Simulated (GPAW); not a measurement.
# O K-edge XANES of BaO (P6_3/mmc), part 2 of 3

How does the O K edge of BaO (P6_3/mmc) move when the bonds are compressed or stretched?

GPAW 26.7.0; X-ray absorption from dipole matrix elements to empty bands, plane-wave PAW LDA.

So far. Step 2 (Ground state of the crystal): The mesh shows a gap of 2.27 eV, so the hole is first treated in a charged cell, without the excited electron.

## Step 4: Spectrum with FCH, O atom 3

The holes are 6.6 Å apart. In GPAW the data set carries the hole's charge, so charge=0 means a charged cell and charge=-1 a neutral one. The excited electron is left out and a uniform background balances the charge. After the field has converged, empty bands are computed with the density fixed and the dipole matrix elements are summed.

The absorber has 6 Ba at 2.76 Å (octahedral, site symmetry -3m).

File xas.py:

```python
import numpy as np
from ase import Atoms
from ase.parallel import parprint, paropen
from gpaw import GPAW, PW, FermiDirac, Mixer, MixerDif, setup_paths
from gpaw.test import gen
setup_paths.insert(0, '.')
gen('O', name='fch1s', xcname='LDA', corehole=(1, 0, 1), write_xml=True)
from gpaw.mpi import world
world.barrier()

atoms = Atoms('Ba6O6',
    cell=[[0, 6.61406717, 0],
     [-5.72795019, 3.30703359, 0],
     [0, 0, 6.65419919]],
    scaled_positions=[[0.33333333, 0.66666667, 0.75],
     [0.66666667, 0, 0.75],
     [0, 0.33333333, 0.75],
     [0.33333333, 0, 0.25],
     [0.66666667, 0.33333333, 0.25],
     [0, 0.66666667, 0.25],
     [0, 0, 0],
     [0.33333333, 0.33333333, 0],
     [0.66666667, 0.66666667, 0],
     [0, 0, 0.5],
     [0.33333333, 0.33333333, 0.5],
     [0.66666667, 0.66666667, 0.5]],
    pbc=True)
atoms.calc = calc = GPAW(legacy_gpaw=True, mode=PW(500), xc='LDA', setups={6: 'fch1s'},
    kpts={'size': (2, 2, 2), 'gamma': True}, occupations=FermiDirac(0.02),
    charge=0, mixer=Mixer(0.1, 5, 50), maxiter=150,
    convergence={'density': 0.0001}, txt='scf.txt')
energy = atoms.get_potential_energy() + calc.get_reference_energy()
ef = calc.get_fermi_level()
out = dict(energy=energy, fermi=ef, forces=atoms.get_forces().tolist())
parprint(f'all-electron energy {energy:.4f} eV, Fermi level {ef:.4f} eV')
ev = np.array([[calc.get_eigenvalues(k, s) for k in range(len(calc.get_ibz_k_points()))] for s in range(calc.get_number_of_spins())])
out['homo'], out['lumo'], out['counts'] = ev[ev < ef].max(), ev[ev > ef].min(), sorted(set((ev < ef).sum((0, 2)).tolist()))
out['filled'] = (ev[:, 0] < ef).sum(1).tolist()

from ase.units import Ha
from gpaw.xas import dipole_matrix_elements
nb = int(calc.get_number_of_electrons() / 2) + 153
top, nb = nb, nb + 8 + nb // 12
nscf = calc.fixed_density(kpts={'size': (3, 3, 3), 'gamma': True}, nbands=nb,
    convergence={'bands': top, 'eigenstates': 1e-5}, maxiter=60, txt='nscf.txt')
cell = atoms.cell.array
ops = [cell.T @ U.T @ np.linalg.inv(cell.T) for U in nscf.wfs.kd.symmetry.op_scc]
filled = [48]  # bands filled in the ground state, by spin
E = np.arange(-6, 34, 0.1)
fwhm = np.interp(E, [4, 25], [0.9, 3.5])
Y, X, zero, highest = 0, 0, 1e9, 1e9
for spin in range(nscf.get_number_of_spins()):
    wfs = nscf.wfs
    A = dipole_matrix_elements(wfs.setups[6])
    eps = np.zeros((wfs.kd.nibzkpts, nb))
    d = np.zeros((3, A.shape[1], wfs.kd.nibzkpts, nb), complex)
    for kpt in wfs.kpt_u:
        if kpt.s == spin and 6 in kpt.P_ani:
            eps[kpt.k] = kpt.eps_n * Ha
            d[:, :, kpt.k] = (kpt.weight * wfs.nspins / 2) ** 0.5 * np.inner(A, kpt.P_ani[6])
    world.sum(eps)
    world.sum(d)
    T = np.einsum('amkn,bmkn->abkn', d, d.conj()).real
    T = sum(np.einsum('ai,ijkn,bj->abkn', R, T, R) for R in ops) / len(ops)
    empty = np.ones_like(eps, bool) & (np.arange(nb) >= filled[spin])
    zero, highest = min(zero, eps[empty].min()), min(highest, eps[:, top - 1].min())
    lines = [(eps, T, empty)] if spin == 0 else lines + [(eps, T, empty)]
for eps, T, empty in lines:
    f = np.einsum('aakn->akn', T).reshape(3, -1)
    x = eps.ravel() - zero
    w = np.interp(x, E, fwhm) / 2.35482
    g = np.exp(-0.5 * ((E[:, None] - x) / w) ** 2) / (w * (2 * np.pi) ** 0.5)
    Y = Y + (f * empty.ravel()) @ g.T
    X = X + (f * ~empty.ravel()) @ g.T
out.update(E=E.round(2).tolist(), xas=Y.tolist(), xes=X.tolist(), zero=zero, valid=highest - zero, nk=len(eps), nb=nb)
for i in range(0, len(E), 10):
    parprint(f'{E[i]:7.2f}', *(f'{v:10.3e}' for v in Y[:, i]))
import json
with paropen('out.json', 'w') as f:
    json.dump(out, f)
```

Run with:

```sh
$ OMP_NUM_THREADS=1 mpirun -n 2 gpaw python xas.py
```

Numbers of over 12 decimals in the logs are rounded to 6 here.

The program printed:

```text
Input parameters:
  convergence: {density: 0.0001}
  kpts: {gamma: True,
         size: (2, 2, 2)}
  maxiter: 150
  mixer: {backend: pulay,
          beta: 0.1,
          method: separate,
          nmaxold: 5,
          weight: 50}
  mode: {ecut: 500.0,
         name: pw}
  occupations: {fixmagmom: False,
                name: fermi-dirac,
                width: 0.02}
  setups: {6: fch1s}

Initialize ...

[... PAW data sets ...]

Reference energy: -1338263.423000  # eV

Spin-paired calculation

[... convergence settings ...]
Symmetries present (total): 2
  [... symmetry matrices ...]

8 k-points: 2 x 2 x 2 Monkhorst-Pack grid + [1/4,1/4,1/4]
8 k-points in the irreducible part of the Brillouin zone
       k-points in crystal coordinates                weights
   0:     0.00000000    0.00000000    0.00000000          1/8
   1:     0.00000000    0.00000000    0.50000000          1/8
   2:     0.00000000    0.50000000    0.00000000          1/8
   3:     0.00000000    0.50000000    0.50000000          1/8
   4:     0.50000000    0.00000000    0.00000000          1/8
   5:     0.50000000    0.00000000    0.50000000          1/8
   6:     0.50000000    0.50000000    0.00000000          1/8
   7:     0.50000000    0.50000000    0.50000000          1/8

Wave functions: Plane wave expansion
  Cutoff energy: 500.000 eV
  Number of coefficients (min, max): 6337, 6420
  Pulay-stress correction: 0.000000 eV/Ang^3 (de/decut=0.000000)
  Using FFTW library
  Wavefunction extrapolation:
    Improved wavefunction reuse through dual PAW basis

Occupation numbers: Fermi-Dirac:
  width: 0.0200  # eV

Eigensolver
   Davidson(niter=2)

Densities:
  Coarse grid: 35*35*35 grid
  Fine grid: 70*70*70 grid
  Total Charge: 1.000000

Density mixing:
  Method: separate
  Backend: pulay
  Linear mixing parameter: 0.1
  old densities: 5
  Width of damping distribution: 1.1
  Damping of long wavelength oscillations: 50

[... Hamiltonian set-up ...]
Number of atoms: 12
Number of atomic orbitals: 54
Number of bands in calculation: 54
Number of valence electrons: 96
Bands to converge: occupied

... initialized

Initializing position-dependent things.

Density initialized from atomic densities
Creating initial wave functions:
  54 bands from LCAO basis set

          Ba       Ba
            O
             Ba
              O
               Ba
            O   O
         Ba       Ba
              O

                O

Atomic positions and initial magnetic moments

Positions:
   0 Ba    -3.818633    4.409378    4.990649    ( 0.0000,  0.0000,  0.0000)
   1 Ba     0.000000    4.409378    4.990649    ( 0.0000,  0.0000,  0.0000)
   2 Ba    -1.909317    1.102345    4.990649    ( 0.0000,  0.0000,  0.0000)
   3 Ba     0.000000    2.204689    1.663550    ( 0.0000,  0.0000,  0.0000)
   4 Ba    -1.909317    5.511723    1.663550    ( 0.0000,  0.0000,  0.0000)
   5 Ba    -3.818633    2.204689    1.663550    ( 0.0000,  0.0000,  0.0000)
   6 O      0.000000    0.000000    0.000000    ( 0.0000,  0.0000,  0.0000)
   7 O     -1.909317    3.307034    0.000000    ( 0.0000,  0.0000,  0.0000)
   8 O     -3.818633    6.614067    0.000000    ( 0.0000,  0.0000,  0.0000)
   9 O      0.000000    0.000000    3.327100    ( 0.0000,  0.0000,  0.0000)
  10 O     -1.909317    3.307034    3.327100    ( 0.0000,  0.0000,  0.0000)
  11 O     -3.818633    6.614067    3.327100    ( 0.0000,  0.0000,  0.0000)

Unit cell:
           periodic     x           y           z      points  spacing
  1. axis:    yes    0.000000    6.614067    0.000000    35     0.1637
  2. axis:    yes   -5.727950    3.307034    0.000000    35     0.1637
  3. axis:    yes    0.000000    0.000000    6.654199    35     0.1901

  Lengths:   6.614067   6.614067   6.654199
  Angles:   90.000000  90.000000  60.000000

Effective grid spacing dv^(1/3) = 0.1805

iter:   1  -126.131261
iter:   2  -115.635225   -0.68  -0.83
iter:   3  -105.685835   -0.53  -0.94
iter:   4  -104.479985   -1.66  -1.22
iter:   5  -104.179629   -1.81  -1.40
iter:   6  -104.654910   -1.20  -1.67
iter:   7  -103.920689   -1.67  -1.61
iter:   8  -103.917204   -2.89  -2.18
iter:   9  -103.916581c  -3.40  -2.28
iter:  10  -103.915588c  -3.36  -2.48
iter:  11  -103.914151c  -4.40  -2.73
iter:  12  -103.914314c  -4.55  -2.79
iter:  13  -103.914427c  -4.49  -2.85
iter:  14  -103.914726c  -4.39  -3.13
iter:  15  -103.914378c  -5.43  -3.10
iter:  16  -103.914276c  -4.91  -3.32
iter:  17  -103.914259c  -5.72  -3.77
iter:  18  -103.914250c  -6.33  -3.79
iter:  19  -103.914257c  -6.46  -4.11c
iter:  20  -103.914248c  -6.31  -4.04c
iter:  21  -103.914248c  -7.98c -4.60c

Converged after 21 iterations.

Dipole moment: (0.000000, 0.000000, 0.000000) |e|*Ang

Energy contributions relative to reference atoms: (reference = -1338263.423000)

Kinetic:        +22.624609
Potential:      -33.762269
External:        +0.000000
XC:             -92.662400
Entropy (-ST):   -0.000000
Local:           -0.114187
SIC:             +0.000000
--------------------------
Free energy:   -103.914248
Extrapolated:  -103.914248

Showing only first 2 kpts
 Kpt  Band  Eigenvalues  Occupancy
  0    46      6.46340    2.00000
  0    47      7.00908    2.00000
  0    48      9.84309    0.00000
  0    49     10.68643    0.00000

  1    46      7.01449    2.00000
  1    47      7.01450    2.00000
  1    48     10.61968    0.00000
[...]
Fermi level: 8.10609

Gap: 2.276 eV
Transition (v -> c):
  (s=0, k=1, n=47, [0.00, 0.00, 0.50]) -> (s=0, k=6, n=48, [0.50, 0.50, 0.00])
Direct/indirect transitions are different
Direct gap: 2.341 eV
Transition at: (s=0, k=6, n=47, [0.50, 0.50, 0.00])

Forces in eV/Ang:
  0 Ba    0.44803    0.25867   -0.52264
  1 Ba   -0.00000   -0.51731   -0.52287
  2 Ba   -0.44801    0.25865   -0.52287
  3 Ba    0.00000    0.51731    0.52287
  4 Ba   -0.44803   -0.25867    0.52264
  5 Ba    0.44801   -0.25865    0.52287
  6 O     0.00000    0.00000    0.00000
  7 O    -0.00007    0.00011    0.00000
  8 O     0.00007   -0.00011   -0.00000
  9 O     0.00000    0.00000    0.00000
 10 O    -0.00007    0.00012    0.00000
 11 O     0.00007   -0.00012   -0.00000
Scalar-relativistic atomic LDA calculation for O (Oxygen, Z=8)
Core hole in 1s state (1s occupation: 1.0)
300 radial gridpoints.
|------------------------------------------------|
|------------------------------------------------|
[... the atom generator's iteration count ...]

Energy contributions:
-------------------------
Kinetic:      +54.046737
XC:            -5.876031
Potential:   -102.458324
-------------------------
Total:        -54.287618

state      eigenvalue         ekin         rmax
-----------------------------------------------
1s^1.0 :   -21.731873    30.611423        0.127
2s^2.0 :    -1.594915     4.066245        0.801
2p^4.0 :    -1.067100     3.825706        0.682
-----------------------------------------------
(units: Bohr and Hartree)

Generating PAW setup
Kinetic energy of the core from tauc = 30.636371
Cutoffs:
rc(s)=1.300
rc(p)=1.130
rc(d)=1.170
rc(vbar)=1.300
rc(comp)=1.260
rc(nct)=1.300

Kinetic energy of the core states: 30.611423
Charge: 1.0
Core electrons: 1.0
Valence electrons: 6.0
Pseudo-core charge: 0.000198
Shape function alpha=6.299
Pseudo-electron charge 5.280306
state    eigenvalue         norm
--------------------------------
2s(2) :    -1.594915     1.065643
*s    :    -0.594915
2p(4) :    -1.067100     0.787205
*p    :    -0.067100
*d    :     0.000000
--------------------------------

Diagonalizing with gridspacing h=0.050

state   all-electron     PAW
-------------------------------
2s:      -1.594915    -1.596334
2p:      -1.067100    -1.073375
*d:                   -0.060686
*f:                   -0.013559
-------------------------------
all-electron energy -1338367.3372 eV, Fermi level 8.1061 eV
[...]
31.00  4.741e-05  4.741e-05  4.272e-05
  32.00  5.020e-05  5.020e-05  4.058e-05
  33.00  5.234e-05  5.230e-05  4.079e-05
```

The job ended after 5.5 min (2 MPI ranks of Arm Neoverse V2, shared host; peak memory 0.56 GiB; 11 min of CPU time).

The O K spectrum, O atom 3, full core hole (charged cell) (energy from the lowest empty level; intensity scaled to a mean of 1 over the first 20 eV; polarised curves are means over the symmetry-equivalent atoms):

| E (eV) | isotropic | ε ⊥ c | ε ∥ c |
| --- | --- | --- | --- |
| -2.0 | 0.00 | 0.00 | 0.00 |
| -1.5 | 0.00 | 0.00 | 0.00 |
| -1.0 | 0.00 | 0.00 | 0.00 |
| -0.5 | 0.01 | 0.00 | 0.02 |
| 0.0 | 0.10 | 0.02 | 0.26 |
| 0.5 | 0.35 | 0.11 | 0.83 |
| 1.0 | 0.70 | 0.55 | 1.02 |
| 1.5 | 1.42 | 1.54 | 1.19 |
| 2.0 | 1.88 | 2.36 | 0.93 |
| 2.5 | 1.77 | 2.31 | 0.68 |
| 3.0 | 1.53 | 1.73 | 1.15 |
| 3.5 | 1.69 | 1.54 | 2.00 |
| 4.0 | 1.68 | 1.54 | 1.97 |
| 4.5 | 1.70 | 1.78 | 1.55 |
| 5.0 | 1.62 | 1.49 | 1.87 |
| 5.5 | 1.26 | 1.01 | 1.75 |
| 6.0 | 1.03 | 0.92 | 1.26 |
| 6.5 | 0.82 | 0.74 | 0.98 |
| 7.0 | 0.64 | 0.51 | 0.91 |
| 7.5 | 0.54 | 0.40 | 0.82 |
| 8.0 | 0.55 | 0.42 | 0.81 |
| 8.5 | 0.69 | 0.58 | 0.91 |
| 9.0 | 0.82 | 0.76 | 0.95 |
| 9.5 | 0.88 | 0.89 | 0.86 |
| 10.0 | 0.91 | 1.00 | 0.74 |
| 10.5 | 0.92 | 1.04 | 0.68 |
| 11.0 | 0.89 | 0.97 | 0.72 |
| 11.5 | 0.85 | 0.87 | 0.79 |
| 12.0 | 0.84 | 0.85 | 0.83 |
| 12.5 | 0.90 | 0.92 | 0.86 |
| 13.0 | 1.00 | 1.04 | 0.92 |
| 13.5 | 1.07 | 1.11 | 0.99 |
| 14.0 | 1.07 | 1.10 | 1.02 |
| 14.5 | 1.01 | 1.02 | 0.98 |
| 15.0 | 0.93 | 0.94 | 0.91 |
| 15.5 | 0.90 | 0.92 | 0.86 |
| 16.0 | 0.91 | 0.95 | 0.84 |
| 16.5 | 0.91 | 0.97 | 0.79 |
| 17.0 | 0.86 | 0.94 | 0.70 |
| 17.5 | 0.79 | 0.88 | 0.60 |
| 18.0 | 0.72 | 0.81 | 0.54 |
| 18.5 | 0.71 | 0.77 | 0.57 |
| 19.0 | 0.75 | 0.78 | 0.68 |
| 19.5 | 0.84 | 0.83 | 0.85 |
| 20.0 | 0.93 | 0.89 | 1.01 |
| 20.5 | 1.01 | 0.95 | 1.14 |
| 21.0 | 1.05 | 0.98 | 1.19 |
| 21.5 | 1.03 | 0.97 | 1.17 |
| 22.0 | 0.98 | 0.93 | 1.09 |
| 22.5 | 0.91 | 0.87 | 0.98 |
| 23.0 | 0.84 | 0.83 | 0.86 |
| 23.5 | 0.78 | 0.79 | 0.77 |
| 24.0 | 0.74 | 0.76 | 0.72 |
| 24.5 | 0.72 | 0.73 | 0.71 |
| 25.0 | 0.70 | 0.70 | 0.72 |
| 25.5 | 0.70 | 0.68 | 0.75 |
| 26.0 | 0.70 | 0.66 | 0.79 |
| 26.5 | 0.72 | 0.66 | 0.84 |
| 27.0 | 0.74 | 0.67 | 0.89 |
| 27.5 | 0.76 | 0.68 | 0.93 |
| 28.0 | 0.78 | 0.69 | 0.95 |
| 28.5 | 0.78 | 0.70 | 0.95 |
| 29.0 | 0.78 | 0.70 | 0.92 |
| 29.5 | 0.76 | 0.71 | 0.87 |
| 30.0 | 0.75 | 0.72 | 0.80 |
| 30.5 | 0.74 | 0.74 | 0.73 |

Main maxima below 24 eV (height): 2.1 eV (1.91), 3.7 eV (1.75), 4.7 eV (1.73), 10.4 eV (0.92), 13.8 eV (1.08) and 21.1 eV (1.05). A K edge sees empty p states on the absorber.

The hole costs E(hole) − E(ground) = 524.02 eV, and the lowest empty level of the hole cell on the spectrum's mesh lies at 9.55 eV, which puts the zero at 533.57 eV. One term is added: -8.83 eV, since the hole is spin-paired here and a spin-polarised one costs that much less in the free atom (computed apart). The photon energy is then 524.74 eV. The functional and the charged cell's background leave an error in such absolute values: in the free atom LDA prices this hole 4.1 eV below PBE (computed apart), and PBE is itself good to a few eV.

## Step 5: Reference energy of the supercell

The cell changes for the next run, so it gets a reference energy of its own.

The cell differs from the one that the last finished run ended in (a 6.614 → 6.409 Å, b 6.614 → 6.409 Å, c 6.654 → 6.448 Å).

File scf.py:

```python
import numpy as np
from ase import Atoms
from ase.parallel import parprint, paropen
from gpaw import GPAW, PW, FermiDirac, Mixer, MixerDif, setup_paths
from gpaw.test import gen
setup_paths.insert(0, '.')
gen('O', name='nch1s', xcname='LDA', corehole=(1, 0, 0), write_xml=True)
from gpaw.mpi import world
world.barrier()

atoms = Atoms('Ba6O6',
    cell=[[0, 6.40937574, 0],
     [-5.55068221, 3.20468787, 0],
     [0, 0, 6.44826575]],
    scaled_positions=[[0.33333333, 0.66666667, 0.75],
     [0.66666667, 0, 0.75],
     [0, 0.33333333, 0.75],
     [0.33333333, 0, 0.25],
     [0.66666667, 0.33333333, 0.25],
     [0, 0.66666667, 0.25],
     [0, 0, 0],
     [0.33333333, 0.33333333, 0],
     [0.66666667, 0.66666667, 0],
     [0, 0, 0.5],
     [0.33333333, 0.33333333, 0.5],
     [0.66666667, 0.66666667, 0.5]],
    pbc=True)
atoms.calc = calc = GPAW(legacy_gpaw=True, mode=PW(500), xc='LDA', setups={6: 'nch1s'},
    kpts={'size': (2, 2, 2), 'gamma': True}, occupations=FermiDirac(0.02),
    charge=0, mixer=Mixer(0.1, 5, 50), maxiter=150,
    convergence={'density': 0.0001}, txt='scf.txt')
energy = atoms.get_potential_energy() + calc.get_reference_energy()
ef = calc.get_fermi_level()
out = dict(energy=energy, fermi=ef, forces=atoms.get_forces().tolist())
parprint(f'all-electron energy {energy:.4f} eV, Fermi level {ef:.4f} eV')
ev = np.array([[calc.get_eigenvalues(k, s) for k in range(len(calc.get_ibz_k_points()))] for s in range(calc.get_number_of_spins())])
out['homo'], out['lumo'], out['counts'] = ev[ev < ef].max(), ev[ev > ef].min(), sorted(set((ev < ef).sum((0, 2)).tolist()))
out['filled'] = (ev[:, 0] < ef).sum(1).tolist()
import json
with paropen('out.json', 'w') as f:
    json.dump(out, f)
```

Run with:

```sh
$ OMP_NUM_THREADS=1 mpirun -n 2 gpaw python scf.py
```

The program printed:

```text
Input parameters:
  convergence: {density: 0.0001}
  kpts: {gamma: True,
         size: (2, 2, 2)}
  maxiter: 150
  mixer: {backend: pulay,
          beta: 0.1,
          method: separate,
          nmaxold: 5,
          weight: 50}
  mode: {ecut: 500.0,
         name: pw}
  occupations: {fixmagmom: False,
                name: fermi-dirac,
                width: 0.02}
  setups: {6: nch1s}

Initialize ...

[...]
2s(2) :    -0.872866     1.079797
*s    :     0.127134
2p(4) :    -0.337925     0.876472
*p    :     0.662075
*d    :     0.000000
--------------------------------

Diagonalizing with gridspacing h=0.050

state   all-electron     PAW
-------------------------------
2s:      -0.872866    -0.873954
2p:      -0.337925    -0.341740
*d:                    0.050276
*f:                    0.077289
-------------------------------
all-electron energy -1338891.6117 eV, Fermi level 8.8131 eV
[key lines of the parts left out:]
Converged after 26 iterations.
Dipole moment: (0.000000, -0.000000, -0.000000) |e|*Ang
Free energy:    -77.521962
Fermi level: 8.81306
```

Run time: 40 s. Hardware: 2 MPI ranks; peak memory 0.28 GiB; 80 s of CPU time.

Reference energy: -1338891.612 eV with the cores included.

## Step 6: Spectrum with FCH, O atom 3

Shorter bonds are expected to push antibonding states and scattering resonances up, and longer ones down; the cell is scaled to test that.

Changed against the first core-hole run: volume scale from 1 to 0.91.

xas.py: that of step 4 with these lines changed.

```diff
@@ -11,5 +11,5 @@
 atoms = Atoms('Ba6O6',
-    cell=[[0, 6.61406717, 0],
-     [-5.72795019, 3.30703359, 0],
-     [0, 0, 6.65419919]],
+    cell=[[0, 6.40937574, 0],
+     [-5.55068221, 3.20468787, 0],
+     [0, 0, 6.44826575]],
     scaled_positions=[[0.33333333, 0.66666667, 0.75],
@@ -41,3 +41,3 @@
 from gpaw.xas import dipole_matrix_elements
-nb = int(calc.get_number_of_electrons() / 2) + 153
+nb = int(calc.get_number_of_electrons() / 2) + 139
 top, nb = nb, nb + 8 + nb // 12
```

Run with:

```sh
$ OMP_NUM_THREADS=1 mpirun -n 2 gpaw python xas.py
```

The program printed:

```text
Input parameters:
  convergence: {density: 0.0001}
  kpts: {gamma: True,
         size: (2, 2, 2)}
  maxiter: 150
  mixer: {backend: pulay,
          beta: 0.1,
          method: separate,
          nmaxold: 5,
          weight: 50}
  mode: {ecut: 500.0,
         name: pw}
  occupations: {fixmagmom: False,
                name: fermi-dirac,
                width: 0.02}
  setups: {6: fch1s}

Initialize ...

[...]
*p    :    -0.067100
*d    :     0.000000
--------------------------------

Diagonalizing with gridspacing h=0.050

state   all-electron     PAW
-------------------------------
2s:      -1.594915    -1.596334
2p:      -1.067100    -1.073375
*d:                   -0.060686
*f:                   -0.013559
-------------------------------
all-electron energy -1338368.6171 eV, Fermi level 9.1640 eV
[...]
32.00  4.548e-05  4.546e-05  4.979e-05
  33.00  4.700e-05  4.692e-05  4.106e-05
[key lines of the parts left out:]
Converged after 22 iterations.
Dipole moment: (0.000000, -0.000000, -0.000000) |e|*Ang
Free energy:   -105.194139
Fermi level: 9.16397
```

Run time: 3 min. Hardware: 2 MPI ranks; peak memory 0.48 GiB.

| E (eV) | first run | this run |
| --- | --- | --- |
| -2.0 | 0.00 | 0.00 |
| -1.0 | 0.00 | 0.00 |
| 0.0 | 0.10 | 0.09 |
| 1.0 | 0.70 | 0.44 |
| 2.0 | 1.88 | 1.71 |
| 3.0 | 1.53 | 1.59 |
| 4.0 | 1.68 | 1.66 |
| 5.0 | 1.62 | 1.64 |
| 6.0 | 1.03 | 1.22 |
| 7.0 | 0.64 | 0.88 |
| 8.0 | 0.55 | 0.56 |
| 9.0 | 0.82 | 0.57 |
| 10.0 | 0.91 | 0.89 |
| 11.0 | 0.89 | 0.96 |
| 12.0 | 0.84 | 0.89 |
| 13.0 | 1.00 | 0.85 |
| 14.0 | 1.07 | 1.06 |
| 15.0 | 0.93 | 1.16 |
| 16.0 | 0.91 | 0.97 |
| 17.0 | 0.86 | 0.89 |
| 18.0 | 0.72 | 0.84 |
| 19.0 | 0.75 | 0.71 |
| 20.0 | 0.93 | 0.69 |
| 21.0 | 1.05 | 0.84 |
| 22.0 | 0.98 | 1.00 |
| 23.0 | 0.84 | 1.03 |
| 24.0 | 0.74 | 0.91 |
| 25.0 | 0.70 | 0.78 |
| 26.0 | 0.70 | 0.71 |
| 27.0 | 0.74 | 0.70 |
| 28.0 | 0.78 | 0.71 |

The scaled spectrum changes by 16 % r.m.s. A shift of +0.4 eV leaves 9 %. The highest intensity below 16 eV goes from 2.1 eV (1.91) to 2.4 eV (2.01).

The photon energy of the zero moves by +0.05 eV.

[end of part 2 of 3]

[Banner, clock and machine lines of the logs are left out without a mark of their own.]

[Logs are printed without paths, hosts, clocks, repeated set-up lines and the standing remarks that a program may print on its own settings, such as how far it seeks lower states.]

[Hosts, paths, dates, database ids (printed as entryN), source tags and the programs' standing remarks are cut or masked in the printed files.]

[Lists of maxima count a maximum above −3 eV only where it reaches 4 % of the highest in the window and stands out from its surroundings by 2 % of it (1.5 % where it reaches 55 %); shoulders and weaker maxima are passed over, and of the rest the first, up to two pre-edge ones and the few strongest are named.]
